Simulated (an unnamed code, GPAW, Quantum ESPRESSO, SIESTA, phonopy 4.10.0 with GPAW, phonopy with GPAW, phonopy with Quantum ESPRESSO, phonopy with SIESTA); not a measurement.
# CsLiMoO4 (F-43m): zone-centre modes from displaced atoms, part 2 of 3

Wanted: relaxed cell and Γ modes of CsLiMoO4 (F-43m), from more than one program.

Quantum ESPRESSO 7.5; DFT LDA, plane waves, GBRV ultrasoft pseudopotentials (first level; the others are named where they enter).

So far, highest optical zone-centre mode (no LO-TO term) (cm⁻¹): step 5 (from forces to phonons, Quantum ESPRESSO LDA (own cell)) 975.

**7. Forces on displaced atoms, GPAW LDA (own cell)**

Level of this step: DFT LDA, scalar-relativistic, plane waves, GPAW PAW setups (GPAW).

Contents of forces.py:

```python
import os
import numpy as np
from ase.io import read, write
from gpaw import GPAW, PW, FermiDirac
from glob import glob
from ase.parallel import parprint, world

def calculator(label):
    return GPAW(mode=PW(650), xc='LDA', kpts={'size': (4, 4, 4), 'gamma': True}, occupations=FermiDirac(0.01),
                convergence={'forces': 1e-4, 'density': 1e-7}, maxiter=200, txt=label + '.txt')

forces = []
for name in sorted(glob('POSCAR-*')):
    atoms = read(name, format='vasp')
    atoms.calc = calculator(name.replace('POSCAR', 'disp'))
    forces.append(atoms.get_forces())
    parprint(name, 'energy', round(atoms.get_potential_energy(), 6), 'eV  largest force', round(float(abs(forces[-1]).max()), 5), 'eV/A', flush=True)
if world.rank == 0:
    np.save('forces.npy', np.array(forces))
```

Contents of POSCAR:

```
Cs Li Mo O 
 1.0000000000000000
     0.0000000000000000    4.1351887999999999    4.1351887999999972
     4.1351887999999981    0.0000000000000000    4.1351887999999981
     4.1351887999999981    4.1351888000000008    0.0000000000000000
 Cs  Li  Mo  O  
   1   1   1   4
Direct
  0.7499999999999999  0.7499999999999999  0.7500000000000001
  0.4999999999999999  0.5000000000000000  0.5000000000000000
  0.2499999999999999  0.2500000000000000  0.2500000000000000
  0.8863697000000000  0.3712100999999999  0.3712101000000001
  0.3712101000000000  0.3712101000000001  0.8863696999999999
  0.3712101000000000  0.8863697000000001  0.3712101000000000
  0.3712101000000000  0.3712101000000000  0.3712101000000000
```

Contents of displace.py:

```python
import phonopy
from phonopy.interface.calculator import read_crystal_structure, write_supercells_with_displacements

cell, info = read_crystal_structure('POSCAR', interface_mode='vasp')
ph = phonopy.Phonopy(cell, supercell_matrix=[1, 1, 1], primitive_matrix='P')
ph.generate_displacements(distance=0.02)
write_supercells_with_displacements('vasp', ph.supercell, ph.supercells_with_displacements)
ph.save('phonopy_disp.yaml')
print(len(ph.supercells_with_displacements), 'displaced supercells of', len(ph.supercell), 'atoms')
```

On the command line:

```bash
$ python displace.py
$ mpirun -n 4 gpaw python forces.py
```

The log of the run:

```text
POSCAR-001 energy -54.627047 eV  largest force 0.01472 eV/A
POSCAR-002 energy -54.625753 eV  largest force 0.09794 eV/A
POSCAR-003 energy -54.614787 eV  largest force 0.87353 eV/A
POSCAR-004 energy -54.621378 eV  largest force 0.41452 eV/A
POSCAR-005 energy -54.621413 eV  largest force 0.39781 eV/A
```

Numbers from this step:

| Quantity | Value |
| --- | --- |
| net force left over, by displaced cell | 0, 0, 1.00e-5, 1.00e-5, 1.00e-5 eV/Å |

The largest force components lie between 0.015 and 0.87 eV/Å. The forces are taken at 650 eV, well under the cutoff of the relaxation, so they carry a larger basis error.

**8. From forces to phonons, GPAW LDA (own cell)**

Contents of phonons.py:

```python
import numpy as np
import phonopy

ph = phonopy.load('phonopy_disp.yaml', produce_fc=False, is_nac=False)
f = np.load('forces.npy')
ph.forces = f - f.mean(axis=1, keepdims=True)
ph.produce_force_constants()
ph.symmetrize_force_constants()
ph.run_qpoints([[0, 0, 0]])
print('THz', np.round(ph.qpoints.frequencies[0], 3))
ph.set_irreps([0, 0, 0], degeneracy_tolerance=0.05)
ph.show_irreps()
```

On the command line:

```bash
$ python phonons.py
```

The log of the run:

```text
THz [-2.929 -2.929 -2.929 -0.     0.     0.     1.112  1.112  1.112  9.003
  9.003  9.851  9.851  9.851 15.813 15.813 15.813 26.353 26.353 26.353
 28.873]

-------------------------------
  Irreducible representations
-------------------------------
q-point: [0. 0. 0.]
Point group: -43m
Point group at q-point: -43m

Original rotation matrices:

     1         2         3         4         5         6
 --------  --------  --------  --------  --------  --------
  1  0  0   0  1  0   0  0  1  -1 -1 -1  -1 -1 -1   1  0  0
  0  1  0   0  0  1  -1 -1 -1   1  0  0   0  0  1  -1 -1 -1
  0  0  1  -1 -1 -1   1  0  0   0  1  0   0  1  0   0  0  1

     7         8         9        10        11        12
 --------  --------  --------  --------  --------  --------
  0  1  0   0  0  1  -1 -1 -1   1  0  0   0  1  0   0  0  1
  1  0  0   0  1  0   1  0  0   0  1  0   0  0  1  -1 -1 -1
 -1 -1 -1   1  0  0   0  0  1  -1 -1 -1   1  0  0   0  1  0

    13        14        15        16        17        18
 --------  --------  --------  --------  --------  --------
  1  0  0   0  1  0   0  0  1  -1 -1 -1   0  1  0   0  0  1
 -1 -1 -1   1  0  0   0  1  0   0  0  1  -1 -1 -1   1  0  0
  0  1  0   0  0  1  -1 -1 -1   1  0  0   0  0  1  -1 -1 -1

    19        20        21        22        23        24
 --------  --------  --------  --------  --------  --------
 -1 -1 -1   1  0  0   0  0  1  -1 -1 -1   1  0  0   0  1  0
  0  1  0   0  0  1   1  0  0   0  1  0   0  0  1  -1 -1 -1
  1  0  0   0  1  0   0  1  0   0  0  1  -1 -1 -1   1  0  0

Transformation matrix:

 0.000  0.500  0.500
-0.500 -0.500 -0.000
 0.500  0.000  0.500

Rotation matrices after transformation matrix:

     E        S4        C2        S4        C2        sgd
 --------  --------  --------  --------  --------  --------
  1  0  0   0  1  0  -1  0  0   0 -1  0   1  0  0   0  1  0
  0  1  0  -1  0  0   0 -1  0   1  0  0   0 -1  0   1  0  0
  0  0  1   0  0 -1   0  0  1   0  0 -1   0  0 -1   0  0  1

    C2        sgd       C3        sgd       C3        S4
 --------  --------  --------  --------  --------  --------
 -1  0  0   0 -1  0   0  0  1   0  0 -1   0  0  1   0  0 -1
  0  1  0  -1  0  0   1  0  0   0  1  0  -1  0  0   0 -1  0
  0  0 -1   0  0  1   0  1  0  -1  0  0   0 -1  0   1  0  0

    C3        sgd       C3        S4        C3        S4
 --------  --------  --------  --------  --------  --------
  0  0 -1   0  0  1   0  0 -1   0  0  1   0  1  0  -1  0  0
  1  0  0   0  1  0  -1  0  0   0 -1  0   0  0  1   0  0 -1
  0 -1  0   1  0  0   0  1  0  -1  0  0   1  0  0   0  1  0

    C3        sgd       C3        sgd       C3        S4
 --------  --------  --------  --------  --------  --------
  0 -1  0   1  0  0   0 -1  0   1  0  0   0  1  0  -1  0  0
  0  0  1   0  0 -1   0  0 -1   0  0  1   0  0 -1   0  0  1
 -1  0  0   0 -1  0   1  0  0   0  1  0  -1  0  0   0 -1  0

Character table:

  1 (  -2.929): T1
    ( 3,   0.0) ( 1,   0.0) ( 1, 180.0) ( 1,   0.0) ( 1, 180.0) ( 1, 180.0)
    ( 1, 180.0) ( 1, 180.0) ( 0,   0.0) ( 1, 180.0) ( 0,   0.0) ( 1,   0.0)
    ( 0,   0.0) ( 1, 180.0) ( 0,   0.0) ( 1,   0.0) ( 0,   0.0) ( 1,   0.0)
    ( 0,   0.0) ( 1, 180.0) ( 0,   0.0) ( 1, 180.0) ( 0,   0.0) ( 1,   0.0)

  4 (  -0.000): T2
    ( 3,   0.0) ( 1, 180.0) ( 1, 180.0) ( 1, 180.0) ( 1, 180.0) ( 1,   0.0)
    ( 1, 180.0) ( 1,   0.0) ( 0,   0.0) ( 1,   0.0) ( 0,   0.0) ( 1, 180.0)
    ( 0,   0.0) ( 1,   0.0) ( 0,   0.0) ( 1, 180.0) ( 0,   0.0) ( 1, 180.0)
    ( 0,   0.0) ( 1,   0.0) ( 0,   0.0) ( 1,   0.0) ( 0,   0.0) ( 1, 180.0)

  7 (   1.112): T2
    ( 3,   0.0) ( 1, 180.0) ( 1, 180.0) ( 1, 180.0) ( 1, 180.0) ( 1,   0.0)
    ( 1, 180.0) ( 1,   0.0) ( 0,   0.0) ( 1,   0.0) ( 0,   0.0) ( 1, 180.0)
    ( 0,   0.0) ( 1,   0.0) ( 0,   0.0) ( 1, 180.0) ( 0,   0.0) ( 1, 180.0)
    ( 0,   0.0) ( 1,   0.0) ( 0,   0.0) ( 1,   0.0) ( 0,   0.0) ( 1, 180.0)

 10 (   9.003): E
    ( 2,   0.0) ( 0,   0.0) ( 2,   0.0) ( 0,   0.0) ( 2,   0.0) ( 0,   0.0)
    ( 2,   0.0) ( 0,   0.0) ( 1, 180.0) ( 0,   0.0) ( 1, 180.0) ( 0,   0.0)
    ( 1, 180.0) ( 0,   0.0) ( 1, 180.0) ( 0,   0.0) ( 1, 180.0) ( 0,   0.0)
    ( 1, 180.0) ( 0,   0.0) ( 1, 180.0) ( 0,   0.0) ( 1, 180.0) ( 0,   0.0)

 12 (   9.851): T2
[...]
15 (  15.813): T2
[...]
18 (  26.353): T2
    ( 3,   0.0) ( 1, 180.0) ( 1, 180.0) ( 1, 180.0) ( 1, 180.0) ( 1,   0.0)
    ( 1, 180.0) ( 1,   0.0) ( 0,   0.0) ( 1,   0.0) ( 0,   0.0) ( 1, 180.0)
    ( 0,   0.0) ( 1,   0.0) ( 0,   0.0) ( 1, 180.0) ( 0,   0.0) ( 1, 180.0)
    ( 0,   0.0) ( 1,   0.0) ( 0,   0.0) ( 1,   0.0) ( 0,   0.0) ( 1, 180.0)

 21 (  28.873): A1
    ( 1,   0.0) ( 1,   0.0) ( 1,   0.0) ( 1,   0.0) ( 1,   0.0) ( 1,   0.0)
    ( 1,   0.0) ( 1,   0.0) ( 1,   0.0) ( 1,   0.0) ( 1,   0.0) ( 1,   0.0)
    ( 1,   0.0) ( 1,   0.0) ( 1,   0.0) ( 1,   0.0) ( 1,   0.0) ( 1,   0.0)
    ( 1,   0.0) ( 1,   0.0) ( 1,   0.0) ( 1,   0.0) ( 1,   0.0) ( 1,   0.0)
```

Numbers from this step:

- highest optical zone-centre mode (no LO-TO term): 963.1 cm⁻¹
- lowest optical zone-centre mode: -97.72 cm⁻¹

No LO-TO term; unit eigenvectors of the mass-weighted matrix. Modes at Γ, with each element's share of the kinetic energy (negative means imaginary):

```csv
mode,frequency (cm⁻¹),symmetry,Cs %,Li %,Mo %,O %
1,-97.7,T1,0,0,0,100
2,-97.7,T1,0,0,0,100
3,-97.7,T1,0,0,0,100
4,0.0,T2,44,2,32,21
5,0.0,T2,44,2,32,21
6,0.0,T2,44,2,32,21
7,37.1,T2,56,1,23,20
8,37.1,T2,56,1,23,20
9,37.1,T2,56,1,23,20
10,300.3,E,0,0,0,100
11,300.3,E,0,0,0,100
12,328.6,T2,0,2,20,78
13,328.6,T2,0,2,20,78
14,328.6,T2,0,2,20,78
15,527.5,T2,0,93,7,0
16,527.5,T2,0,93,7,0
17,527.5,T2,0,93,7,0
18,879.0,T2,0,1,17,81
19,879.0,T2,0,1,17,81
20,879.0,T2,0,1,17,81
21,963.1,A1,0,0,0,100
```

The highest optical mode goes from 975 cm⁻¹ in the first level to 963 cm⁻¹, in a cell 0.5 % larger, which alone would push it that way.

**9. The two compared: Quantum ESPRESSO LDA GBRV ultrasoft 45 (own cell) and GPAW LDA 650 (own cell)**

Both runs label their modes, so like is set beside like.

Numbers from this step:

* root-mean-square difference: 8.86 cm⁻¹
* largest difference: 17.67 cm⁻¹

The 12 of 18 modes that differ most. Frequencies side by side:

```csv
q (reciprocal lattice),mode,Quantum ESPRESSO LDA GBRV ultrasoft 45 (own cell) (cm⁻¹),GPAW LDA 650 (own cell) (cm⁻¹)
0 0 0,1,-99.05,-97.72
0 0 0,2,-99.05,-97.72
0 0 0,3,-99.05,-97.72
0 0 0,10,292.1,300.3
0 0 0,11,292.1,300.3
0 0 0,12,320.7,328.6
0 0 0,13,320.7,328.6
0 0 0,14,320.7,328.6
0 0 0,18,896.7,879
0 0 0,19,896.7,879
0 0 0,20,896.7,879
0 0 0,21,975.3,963.1
```

The largest difference on the solved modes is 17.7 cm⁻¹, 1.8 % of the first level's highest frequency, on a mode that goes from 897 to 879 cm⁻¹.

**10. Relaxing the cell, SIESTA LDA DZP**

A level has its own equilibrium cell, which is sought here; levels that aren't relaxed below take the first one's cell. Strictly confined atomic orbitals (DZP) keep the basis small; forces then carry an error of the basis and a ripple from the real-space grid.

This step: DFT LDA, numerical atomic orbitals (DZP), PseudoDojo norm-conserving pseudopotentials converted to PSML (SIESTA 5.4.2).

Contents of relax.py:

```python
import os
import numpy as np
from ase.io import read, write
from ase.units import Rydberg
from ase.calculators.siesta import Siesta
from ase.calculators.siesta.parameters import Species
from ase.constraints import FixSymmetry
from ase.optimize import BFGS
from ase.filters import FrechetCellFilter

def calculator(label):
    return Siesta(label='siesta', directory=label, command='mpirun -n 4 siesta < PREFIX.fdf > PREFIX.out', xc='PW92', basis_set='DZP',
                  energy_shift=0.005 * Rydberg, mesh_cutoff=800 * Rydberg, spin='non-polarized', pseudo_path=os.path.abspath('pseudo'), symlink_pseudos=True,
                  species=[Species(symbol=e, basis_set='DZP', pseudopotential=e + '.psml') for e in ['Cs', 'Li', 'Mo', 'O']],
                  fdf_arguments={'kgrid.MonkhorstPack': ['4 0 0 0.0', '0 4 0 0.0', '0 0 4 0.0'], 'SCF.DM.Tolerance': 1e-6, 'MaxSCFIterations': 200, 'SCF.MustConverge': True,
                                 'ElectronicTemperature': '0.01 eV', 'SCF.Mixer.Weight': 0.2, 'SCF.Mixer.History': 8, 'Diag.ParallelOverK': True, 'PAO.Polarization.NonPerturbative': True,
                                 'Grid.CellSampling': ['0.5 0.5 0.0', '0.5 0.0 0.5', '0.0 0.5 0.5']})

atoms = read('POSCAR')
atoms.set_constraint(FixSymmetry(atoms, symprec=1e-3))
atoms.calc = calculator('relax')
opt = BFGS(FrechetCellFilter(atoms), trajectory='relax.traj')
if not opt.run(fmax=0.002, steps=80):
    raise RuntimeError('relaxation not converged')
print('cell', atoms.cell.cellpar().round(4), 'volume per atom', round(atoms.get_volume() / len(atoms), 4))
```

Contents of POSCAR:

```
Cs Li Mo O 
 1.0000000000000000
     0.0000000000000000    4.1289728000000006    4.1289728000000006
     4.1289728000000006    0.0000000000000000    4.1289728000000006
     4.1289728000000006    4.1289728000000006    0.0000000000000000
 Cs  Li  Mo  O  
   1   1   1   4
Direct
  0.7500000000000000  0.7500000000000000  0.7500000000000001
  0.5000000000000000  0.5000000000000000  0.5000000000000000
  0.2500000000000000  0.2500000000000000  0.2500000000000000
  0.8817899750000001  0.3727366750000001  0.3727366750000000
  0.3727366749999999  0.3727366749999999  0.8817899750000001
  0.3727366750000001  0.8817899750000001  0.3727366750000000
  0.3727366750000000  0.3727366750000000  0.3727366750000001
```

On the command line:

```bash
$ python relax.py
```

The log of the run:

```text
[clock times left out]
Step          Energy          fmax
BFGS:    0    -4545.583707        1.384517
BFGS:    1    -4545.649371        0.163456
BFGS:    2    -4545.650789        0.073563
[...]
BFGS:    7    -4545.654347        0.010505
BFGS:    8    -4545.654355        0.000468
cell [ 5.8729  5.8729  5.8729 60.     60.     60.    ] volume per atom 20.462
```

Step by step:

```csv
step,energy less that of the first step (eV),largest force (eV/Å),volume (Å³)
1,0.0000,1.3846,140.78
2,-0.0657,0.1651,141.16
3,-0.0671,0.0091,141.28
4,-0.0674,0.0350,141.37
5,-0.0688,0.1099,141.97
6,-0.0699,0.1155,142.66
7,-0.0705,0.0571,143.18
8,-0.0706,0.0106,143.27
9,-0.0706,0.0009,143.23
```

```csv
"conventional cell, symmetrised",before,after,change
a (Å),8.258,8.306,+0.6 %
b (Å),8.258,8.306,+0.6 %
c (Å),8.258,8.306,+0.6 %
volume (Å³/atom),20.11,20.46,+1.7 %
```

The atoms that moved most (Å, as changes of fractional coordinates times the final cell):

```csv
atom,dx,dy,dz,length
O7,0.010,0.010,0.010,0.017
O4,0.010,-0.010,-0.010,0.017
O5,-0.010,-0.010,0.010,0.017
O6,-0.010,0.010,-0.010,0.017
```

Final coordinates:

```
CELL_PARAMETERS angstrom
0.00000 4.15278 4.15278
4.15278 0.00000 4.15278
4.15278 4.15278 0.00000
ATOMIC_POSITIONS crystal
Cs 0.75000 0.75000 0.75000
Li 0.50000 0.50000 0.50000
Mo 0.25000 0.25000 0.25000
O 0.87833 0.37389 0.37389
O 0.37389 0.37389 0.87833
O 0.37389 0.87833 0.37389
O 0.37389 0.37389 0.37389
```

Worked out from the results:

```yaml
volume_per_atom: 20.46 Å³
```

Its volume is 1.7 % above that of the first level.

**11. Displaced cells, SIESTA LDA DZP (own cell)**

Contents of forces.py:

```python
import os
import numpy as np
from ase.io import read, write
from ase.units import Rydberg
from ase.calculators.siesta import Siesta
from ase.calculators.siesta.parameters import Species
from glob import glob

def calculator(label):
    return Siesta(label='siesta', directory=label, command='mpirun -n 4 siesta < PREFIX.fdf > PREFIX.out', xc='PW92', basis_set='DZP',
                  energy_shift=0.005 * Rydberg, mesh_cutoff=800 * Rydberg, spin='non-polarized', pseudo_path=os.path.abspath('pseudo'), symlink_pseudos=True,
                  species=[Species(symbol=e, basis_set='DZP', pseudopotential=e + '.psml') for e in ['Cs', 'Li', 'Mo', 'O']],
                  fdf_arguments={'kgrid.MonkhorstPack': ['4 0 0 0.0', '0 4 0 0.0', '0 0 4 0.0'], 'SCF.DM.Tolerance': 1e-6, 'MaxSCFIterations': 200, 'SCF.MustConverge': True,
                                 'ElectronicTemperature': '0.01 eV', 'SCF.Mixer.Weight': 0.2, 'SCF.Mixer.History': 8, 'Diag.ParallelOverK': True, 'PAO.Polarization.NonPerturbative': True,
                                 'Grid.CellSampling': ['0.5 0.5 0.0', '0.5 0.0 0.5', '0.0 0.5 0.5']})

forces = []
for name in sorted(glob('POSCAR-*')):
    atoms = read(name, format='vasp')
    atoms.calc = calculator(name.replace('POSCAR', 'disp'))
    forces.append(atoms.get_forces())
    print(name, 'energy', round(atoms.get_potential_energy(), 6), 'eV  largest force', round(float(abs(forces[-1]).max()), 5), 'eV/A', flush=True)
np.save('forces.npy', np.array(forces))
```

Contents of POSCAR:

```
Cs Li Mo O 
 1.0000000000000000
     0.0000000000000000    4.1527780000000005    4.1527780000000005
     4.1527779999999996    0.0000000000000000    4.1527779999999996
     4.1527779999999996    4.1527780000000005    0.0000000000000000
 Cs  Li  Mo  O  
   1   1   1   4
Direct
  0.7499999999999997  0.7499999999999999  0.7500000000000001
  0.5000000000000000  0.5000000000000000  0.5000000000000000
  0.2500000000000000  0.2500000000000000  0.2500000000000000
  0.8783309749999999  0.3738896750000001  0.3738896749999999
  0.3738896749999998  0.3738896749999999  0.8783309750000000
  0.3738896750000000  0.8783309749999999  0.3738896750000000
  0.3738896750000000  0.3738896750000000  0.3738896750000001
```

displace.py is that of step 7.

On the command line:

```bash
$ python displace.py
$ python forces.py
```

The log of the run:

```text
POSCAR-001 energy -4545.654221 eV  largest force 0.01214 eV/A
POSCAR-002 energy -4545.652911 eV  largest force 0.10304 eV/A
POSCAR-003 energy -4545.641901 eV  largest force 0.88062 eV/A
POSCAR-004 energy -4545.648218 eV  largest force 0.43807 eV/A
POSCAR-005 energy -4545.648429 eV  largest force 0.41445 eV/A
```

Worked out from the results:

```
net force left over, by displaced cell : 6.70e-4, 3.70e-4, 6.90e-4, 8.40e-4, 0.00138 eV/Å
```

The largest force components lie between 0.012 and 0.88 eV/Å.

[end of part 2 of 3]

[Host names and launcher messages were left out of these logs when they were recorded.]

[Logs are printed without paths, hosts, clocks, repeated set-up lines and the standing remarks that a program may print on its own settings, such as how far it seeks lower states.]

[Hosts, paths, dates, database ids (printed as entryN), source tags and the programs' standing remarks are cut or masked in the printed files.]
